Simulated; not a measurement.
**CaSi2 (R-3m): electron–phonon coupling and resistivity**

How good a conductor is CaSi2 (R-3m) when only phonons scatter, and how much computing does the answer need?

Main program and level: unnamed code; DFT PBEsol, scalar-relativistic, plane waves, PAW; PAW set soft_1, in the first sound run; inputs show where later runs differ.

Report form: the programs' logs are mostly left out.

## Step 1: Set-up

The structure is trigonal, space group R-3m (No. 166). The conventional cell has a = 3.838 Å, b = 3.838 Å, c = 15.836 Å, α = 90.00°, β = 90.00°, γ = 120.00°. Nearest to Ca lie 8 Si at 3.10 to 3.12 Å. Nearest to Si lie 3 Si at 2.41 Å and 4 Ca at 3.10 to 3.12 Å. Farther neighbours are not listed.

As a file:

```cif
data_structure
_symmetry_space_group_name_H-M 'R-3m:H'
_symmetry_Int_Tables_number 166
_cell_length_a 3.8383
_cell_length_b 3.8383
_cell_length_c 15.8355
_cell_angle_alpha 90.000
_cell_angle_beta 90.000
_cell_angle_gamma 120.000
_cell_volume 202.04
loop_
_atom_site_label
_atom_site_type_symbol
_atom_site_symmetry_multiplicity
_atom_site_Wyckoff_symbol
_atom_site_fract_x
_atom_site_fract_y
_atom_site_fract_z
_atom_site_occupancy
Ca1 Ca 3 a 0.00000 0.00000 0.00000 1
Si1 Si 6 c 0.00000 0.00000 0.80316 1
```

## Step 2: Relaxation

The structure is brought to rest under this functional.

input.yaml

```yaml
crystal:
  lattice:
    - [1.9191307342, 1.108010646, 5.2785132902]
    - [-1.9191307342, 1.108010646, 5.2785132902]
    - [0.0, -2.216021292, 5.2785132902]
  atoms:
    - { symbol: Ca, position: [0.0, 0.0, 0.0] }
    - { symbol: Si, position: [0.80316045, 0.80316045, 0.80316045] }
    - { symbol: Si, position: [0.19683955, 0.19683955, 0.19683955] }
kpoints:
  mp_grid: { grid: [9, 9, 9] }
hamiltonian:
  xc: pbesol
  pseudopotentials: { kind: paw, paw: { folder: soft_1 }, xc_functional: pbe }
scf:
  occupations: { method: gaussian, width: 0.1 }
output:
  forces: true
  stress: true
  eigenvalues: true
relax:
  adjacent_minimum: "off"
  f_tol: 0.005
  max_steps: 80
  cell: { stress_tol: 0.05 }
```

On the command line:

```sh
$ dft run input.yaml --threads 4 --pin off --max-ram 12288MiB --backend cpu --events-out ev --progress --plain --runs-dir out
```

Run time: 3.9 s. Hardware: 4 threads of Intel Xeon Platinum 8488C (Sapphire Rapids), shared host; peak memory 0.55 GiB; 14 s of CPU time.

Relaxation path:

```
step  energy less that of the first step (eV)  largest force component (eV/Å)  pressure (GPa)  volume (Å³)
   1                                   0.0000                          0.0671           -1.53        67.35
   2                                  -0.0084                          0.0905            0.29        65.24
   3                                  -0.0095                          0.0149           -0.07        65.66
   4                                  -0.0095                          0.0044           -0.02        65.63
  5*                                  -0.0095                          0.0044           -0.02        65.63
```

Relaxation steps marked * repeat the geometry before them on a plane-wave basis chosen anew for their cell, so energy and pressure can jump there.

The run keeps the 12 symmetry operations that it works with, so distortions that break them were not tested.

```
conventional cell, symmetrised  before   after  change
                         a (Å)   3.838   3.812  -0.7 %
                         b (Å)   3.838   3.812  -0.7 %
                         c (Å)  15.836  15.649  -1.2 %
              volume (Å³/atom)   22.45   21.88  -2.5 %
```

The atoms that moved most (Å, as changes of fractional coordinates times the final cell):

```
atom     dx     dy      dz  length
 Si2  0.000  0.000  -0.012   0.012
 Si3  0.000  0.000   0.012   0.012
```

The relaxed structure:

```xyz
3
Lattice="1.9058 1.1003 5.2162 -1.9058 1.1003 5.2162 0.0000 -2.2007 5.2162" Properties=species:S:1:pos:R:3 pbc="T T T"
Ca    0.0000    0.0000    0.0000
Si    0.0000    0.0000   12.5565
Si    0.0000    0.0000    3.0922
```

Numbers from this step:

| Item | Value |
| --- | --- |
| pressure | -0.02182 GPa |
| volume per atom | 21.88 Å³/atom |
| metallic on mesh | yes |
| gap on the k-mesh | 0 eV |

The largest force is now 0.0044 eV/Å and the largest stress component 0.026 GPa.

## Step 3: Relaxing tightly for phonons

Residual forces and stress shift phonon frequencies, so the cell is relaxed again, with tight thresholds and the mesh and smearing of this input.

input.yaml, the sections that differ from step 2:

```yaml
crystal:
  lattice:
    - [1.905834386, 1.1003339958, 5.2162336313]
    - [-1.905834386, 1.1003339958, 5.2162336313]
    - [0.0, -2.2006679916, 5.2162336313]
  atoms:
    - { symbol: Ca, position: [0.0, 0.0, 0.0] }
    - { symbol: Si, position: [0.8023972592, 0.8023972592, 0.8023972592] }
    - { symbol: Si, position: [0.1976027408, 0.1976027408, 0.1976027408] }
scf:
  occupations: { method: methfessel_paxton, width: 0.2 }
relax:
  adjacent_minimum: "off"
  f_tol: 0.001
  max_steps: 60
  cell: { stress_tol: 0.01 }
# kpoints, hamiltonian, output: as in step 2
```

Elapsed: 3.1 s, on 4 threads; peak memory 0.55 GiB.

Little changed from the start: no atom moved by 0.005 Å and no cell edge by 0.1 %.

Numbers from this step:

* pressure: 0.001412 GPa
* volume per atom: 21.87 Å³/atom

The largest force is now 2.5e-5 eV/Å and the largest stress component 0.0015 GPa, small enough for phonons.

## Step 4: Phonons by linear response: q 2×2×2, k 6×6×6

Couplings are defined for a stable lattice alone, so phonons come first.

input.yaml

```yaml
crystal:
  lattice:
    - [1.9058531655, 1.1003448381, 5.2150875793]
    - [-1.9058531655, 1.1003448381, 5.2150875793]
    - [0.0, -2.2006896763, 5.2150875793]
  atoms:
    - { symbol: Ca, position: [0.0, 0.0, 0.0] }
    - { symbol: Si, position: [0.8024174731, 0.8024174731, 0.8024174731] }
    - { symbol: Si, position: [0.1975825269, 0.1975825269, 0.1975825269] }
kpoints:
  mp_grid: { grid: [6, 6, 6] }
hamiltonian:
  xc: pbesol
  pseudopotentials: { kind: paw, paw: { folder: soft_1 }, xc_functional: pbe }
scf:
  occupations: { method: methfessel_paxton, width: 0.2 }
output:
  eigenvalues: true
phonons:
  method: dfpt
  qmesh: [2, 2, 2]
  temperatures: { t_max: 1000, t_step: 50 }
  qpath:
    path:
      - [[0.0, 0.0, 0.0], [0.5, 0.5, 0.5], [0.80365475, 0.19634525, 0.5]]
      - [[0.5, -0.19634525, 0.19634525], [0.5, 0.0, 0.0], [0.0, 0.0, 0.0], [0.34817262, -0.34817262, 0.0]]
      - [[0.65182738, 0.0, 0.34817262], [0.5, 0.0, 0.5], [0.0, 0.0, 0.0]]
    npoints: 10
```

It took 25 s on 4 threads; peak memory 0.81 GiB.

Numbers from this step:

```yaml
zero_point_energy: 0.1358 eV/cell
share_of_imaginary_modes_in_the_plain_interpolation_between_solved_wavevectors: 0
highest_frequency_solved_or_plainly_interpolated: 425.9 cm⁻¹
debye_temperature_second_moment: 495 K
```

Solved on the 2×2×2 mesh alone; all other wavevectors are interpolated. Phonon branches along the path, in cm⁻¹:

```
     point  branch 1  branch 2  branch 3  branch 4  branch 5  branch 6  branch 7  branch 8  branch 9
         Γ         0         0         0       171       171       264       354       420       420
   halfway        67        67       117       159       159       254       362       423       423
         T       113       113       132       132       186       228       369       426       426
   halfway       130       143       144       152       215       232       359       410       413
        H2       159       160       186       190       217       226       367       369       396
jump to H0       159       160       186       190       217       226       367       369       396
   halfway       138       159       185       192       225       226       363       369       397
         L        89       152       187       196       225       236       368       368       397
   halfway        60       104       153       179       184       249       352       408       409
         Γ         0         0         0       171       171       264       354       420       420
   halfway        88       122       166       183       186       241       352       402       406
        S0       161       161       189       191       216       224       363       371       396
jump to S2       161       161       189       191       216       224       363       371       396
   halfway       148       151       175       191       204       239       367       379       398
         F       135       149       165       193       196       248       368       385       399
   halfway        80       110       165       166       181       244       355       410       412
         Γ         0         0         0       171       171       264       354       420       420
```

Lowest modes at the softest wavevector of the mesh. Modes at q = (0.500, 0.000, 0.000), with each element's share of the kinetic energy:

```
mode  frequency (cm⁻¹)  Ca %  Si %
   1              89.4    43    57
   2             152.3    59    41
   3             187.3    57    43
   4             196.1    96     4
   5             224.9     0   100
   6             236.4    40    60
```

Displacements in mode 1 (89.4 cm⁻¹), the largest set to 1, in the home cell:
```
Ca1 -0.58  1.00  0.00
Si2  0.56 -0.96  0.00
Si3 -0.56  0.96  0.00
```

Displacements in mode 6 (236.4 cm⁻¹), the largest set to 1, in the home cell:
```
Ca1  0.87  0.50 -0.65
Si2 -0.63 -0.37 -1.00
Si3  0.63  0.37  1.00
```

Among the solved wavevectors the lowest mode, translations apart, is 89.4 cm⁻¹, so these are real on this k mesh.

## Step 5: Coupling and resistivity: q 2×2×2, k 6×6×6, scattering 8×8×8

The cheapest meshes give a first estimate and the cost of a run.

Changes to input.yaml since step 4:

```diff
@@ -28 +28,6 @@
     npoints: 10
+  electrical_resistivity:
+    mesh: [8, 8, 8]
+    temperatures: [20.0, 50.0, 77.0, 100.0, 150.0, 200.0, 300.0, 400.0, 600.0, 800.0]
+  superconductivity: { mesh: [8, 8, 8], eliashberg_equations: false }
+  electron_occupations: "off"
```

It took 40 s on 4 threads; peak memory 0.97 GiB.

This step gave:

```
resistivity at 300 K                 : 46.49 μΩ cm, mean of the axes
coupling constant λ                  : 0.1564
density of states at the Fermi level : 0.4153 states/eV a spin and cell
log mean phonon energy ħω_log        : 26.03 meV
transport coupling constant λ_tr     : 0.2017, 0.2017, 0.2106 (xx, yy, zz)
Drude plasma energy                  : 1.938, 1.938, 2.885 eV (xx, yy, zz)
resistivity times mean free path     : 56.1, 56.1, 35.27 × 10⁻¹⁶ Ω m² (xx, yy, zz)
second-moment phonon energy ħω₂      : 31.55 meV
```

The Eliashberg function α²F has structure finer than the step of the table below, so its rows give means over 2 meV, whole bins alone (the curve runs from 0.206 to 52.6 meV). Peaks (meV: height): α²F 22.5: 0.0898, 26.6: 0.177, 29.1: 0.161, 43.9: 0.311, 49.3: 0.414; α²F tr 22.5: 0.126, 26.6: 0.242, 29.1: 0.306, 43.9: 0.461, 49.3: 0.314.

The Eliashberg function α²F by phonon energy; means over each step:

```
phonon energy (meV)      α²F   α²F tr
                  2   2.6e-5   8.0e-6
                  4   4.4e-4   2.6e-4
                  6  0.00152  0.00106
                  8  0.00336  0.00270
                 10  0.00728  0.00549
                 12   0.0132   0.0108
                 14   0.0207   0.0207
                 16   0.0294   0.0354
                 18   0.0524   0.0666
                 20   0.0694   0.0999
                 22   0.0752    0.112
                 24   0.0453   0.0614
                 26    0.100    0.133
                 28   0.0819    0.137
                 30    0.103    0.208
                 32   0.0103   0.0226
                 34   5.2e-6   5.2e-6
                 36        0        0
                 38        0        0
                 40        0        0
                 42        0        0
                 44    0.168    0.239
                 46   0.0687   0.0656
                 48   0.0805   0.0631
                 50    0.160    0.138
```

Resistivity, by row:

```
T (K)  ρ_xx (μΩ cm)     ρ_yy      ρ_zz  ρ by Ziman's lowest order, mean  ρ by relaxation times, mean  within 2 % of the coarser mesh
   20       0.01956  0.01956  0.006539                          0.03665                      0.02084                              no
   50         1.185    1.185    0.4011                            1.446                       0.9857                              no
   77          4.72     4.72     1.859                            5.057                        3.824                              no
  100         9.168    9.168     3.887                            9.208                        7.353                              no
  150         20.86    20.86     9.562                            19.58                        16.63                              no
  200         33.17    33.17     15.69                            30.35                        26.45                              no
  300          56.2     56.2     27.08                            50.99                        44.85                              no
  400         76.69    76.69     36.94                            70.02                        61.13                              no
  600         111.5    111.5     53.03                            104.4                        88.41                              no
  800         142.1    142.1     66.78                            135.6                        112.1                              no
```

By its own test the run is not converged in the mesh. λ = 0.156 and 46.5 μΩ cm at 300 K. The run's own test puts 41 % between its two finest meshes on the component of the resistivity at 300 K that moves most, so it is not converged. By the run's own test λ moves by 766 % between its two finest scattering meshes.

## Step 6: Electron–phonon run: q 3×3×3, k 6×6×6, scattering 12×12×12

The next rung changes the q mesh, which sets the reach of the force constants and couplings; the scattering mesh, which samples the Fermi surface; the phonon self-energy between the q points, now taken in.

Changes to input.yaml since step 5:

```diff
@@ -20,3 +20,3 @@
   method: dfpt
-  qmesh: [2, 2, 2]
+  qmesh: [3, 3, 3]
   temperatures: { t_max: 1000, t_step: 50 }
@@ -29,5 +29,4 @@
   electrical_resistivity:
-    mesh: [8, 8, 8]
+    mesh: [12, 12, 12]
     temperatures: [20.0, 50.0, 77.0, 100.0, 150.0, 200.0, 300.0, 400.0, 600.0, 800.0]
-  superconductivity: { mesh: [8, 8, 8], eliashberg_equations: false }
-  electron_occupations: "off"
+  superconductivity: { mesh: [12, 12, 12] }
```

Run time: 7.9 min. Hardware: 4 threads; peak memory 4.9 GiB; 31 min of CPU time.

This step gave:

| Quantity | Value |
| --- | --- |
| zero point energy | 0.1353 eV/cell |
| Debye temperature (second moment) | 491 K |
| resistivity at 300 K | 36.39 μΩ cm, mean of the axes |
| coupling constant λ | 0.1767 |
| density of states at the Fermi level | 0.515 states/eV a spin and cell |
| log mean phonon energy ħω_log | 26.08 meV |
| transport coupling constant λ_tr | 0.2296, 0.2296, 0.2563 (xx, yy, zz) |
| Drude plasma energy | 2.209, 2.209, 2.97 eV (xx, yy, zz) |
| resistivity times mean free path | 45.18, 45.18, 33.3 × 10⁻¹⁶ Ω m² (xx, yy, zz) |
| second-moment phonon energy ħω₂ | 31.59 meV |

Resistivity, by row:

```
T (K)  ρ_xx (μΩ cm)     ρ_yy      ρ_zz  ρ by Ziman's lowest order, mean  ρ by relaxation times, mean  within 2 % of the coarser mesh
   20       0.01482  0.01482  0.005606                          0.02823                      0.01961                              no
   50        0.9335   0.9335      0.42                            1.147                       0.8057                              no
   77         3.654    3.654      1.96                             4.13                         3.11                              no
  100         7.018    7.018     4.051                            7.554                        5.963                              no
  150         15.69    15.69     9.702                             15.9                        13.35                              no
  200         24.65    24.65      15.6                            24.31                        21.01                              no
  300         41.35    41.35     26.48                            40.17                        35.28                              no
  400         56.48    56.48     36.02                            55.01                        48.09                              no
  600         84.14    84.14     52.15                            83.21                        71.01                              no
  800           110      110     65.77                            110.3                        91.81                              no
```

By its own test the run is not converged in the mesh. λ = 0.177 and 36.4 μΩ cm at 300 K, against 0.156 and 46.5 in the run with q 2×2×2, k 6×6×6, scattering 8×8×8 (+13.0 % and -21.7 %). The run's own test puts 10 % between its two finest meshes on the component of the resistivity at 300 K that moves most. By the run's own test λ moves by 23 % between its two finest scattering meshes.

## Step 7: Electron–phonon run: BLYP at the same cell, finite displacements, step 0.005 Å

The functional sets the lattice constant, the bands and the force constants.

This step: DFT BLYP, scalar-relativistic, plane waves, PAW; PAW set soft_1.

input.yaml, the sections that differ from step 6:

```yaml
hamiltonian:
  xc: blyp
  pseudopotentials: { kind: paw, paw: { folder: soft_1 } }
phonons:
  method: fd
  supercell: [2, 2, 2]
  temperatures: { t_max: 1000, t_step: 50 }
  qpath:
    path:
      - [[0.0, 0.0, 0.0], [0.5, 0.5, 0.5], [0.80365475, 0.19634525, 0.5]]
      - [[0.5, -0.19634525, 0.19634525], [0.5, 0.0, 0.0], [0.0, 0.0, 0.0], [0.34817262, -0.34817262, 0.0]]
      - [[0.65182738, 0.0, 0.34817262], [0.5, 0.0, 0.5], [0.0, 0.0, 0.0]]
    npoints: 10
  electrical_resistivity:
    mesh: [8, 8, 8]
    temperatures: [20.0, 50.0, 77.0, 100.0, 150.0, 200.0, 300.0, 400.0, 600.0, 800.0]
  electron_occupations: "off"
  amplitude: 0.005
# crystal, kpoints, scf, output: as in step 6
```

Elapsed: 37 s, on 4 threads; peak memory 2.1 GiB; 2.3 min of CPU time.

Numbers from this step:

- zero point energy: 0.1381 eV/cell
- highest frequency, solved or plainly interpolated: 427.9 cm⁻¹
- Debye temperature (second moment): 502 K
- resistivity at 300 K: 44.3 μΩ cm, mean of the axes
- coupling constant λ: 0.1159
- density of states at the Fermi level: 0.2985 states/eV a spin and cell
- log mean phonon energy ħω_log: 26.66 meV
- transport coupling constant λ_tr: 0.1512, 0.1512, 0.1633 (xx, yy, zz)
- Drude plasma energy: 1.717, 1.717, 2.501 eV (xx, yy, zz)
- resistivity times mean free path: 72.7, 72.7, 46.95 × 10⁻¹⁶ Ω m² (xx, yy, zz)
- second-moment phonon energy ħω₂: 31.65 meV, from the broadened α²F curve

Some points of the scattering mesh along the symmetry lines, up to three branches each (those of largest λ), at most 39 rows; the frequencies are those of the scattering step, which can differ from the solved and plainly interpolated ones; single rows converge slowly. Mode couplings:

```
   q1     q2     q3  branch  ħω (meV)      λ_q  half width (meV)
0.375  0.375  0.375       5     21.58   0.0057           0.00249
0.375  0.375  0.375       6     31.12  0.00838           0.00761
0.375  0.375  0.375       7     46.79   0.0103            0.0212
0.375      0      0       2     17.36   0.0259           0.00732
0.375      0      0       7     44.52   0.0311            0.0578
0.375      0      0       8     49.27   0.0495             0.113
0.125      0      0       2      6.79   0.0199           8.61e-4
0.125      0      0       3     10.65    0.105            0.0112
0.125      0      0       7     44.35   0.0399            0.0736
0.375      0  0.375       2     19.57   0.0166           0.00595
0.375      0  0.375       5     27.57    0.055            0.0392
0.375      0  0.375       6     29.53   0.0251            0.0205
```

By its own test the run is not converged in the mesh. λ = 0.116 and 44.3 μΩ cm at 300 K, against 0.156 and 46.5 in the run with q 2×2×2, k 6×6×6, scattering 8×8×8 (-25.9 % and -4.7 %). The run's own test puts 41 % between its two finest meshes on the component of the resistivity at 300 K that moves most, more than that change; on the next coarser mesh the mean ρ changes by -2.4 % between the two runs, against -4.7 % on the finest. By the run's own test λ moves by 667 % between its two finest scattering meshes.

(Continued in part 2 of 2.)

[Logs are printed without paths, hosts, clocks, repeated set-up lines and the standing remarks that a program may print on its own settings, such as how far it seeks lower states.]

[Hosts, paths, dates, database ids (printed as entryN), source tags and the programs' standing remarks are cut or masked in the printed files.]
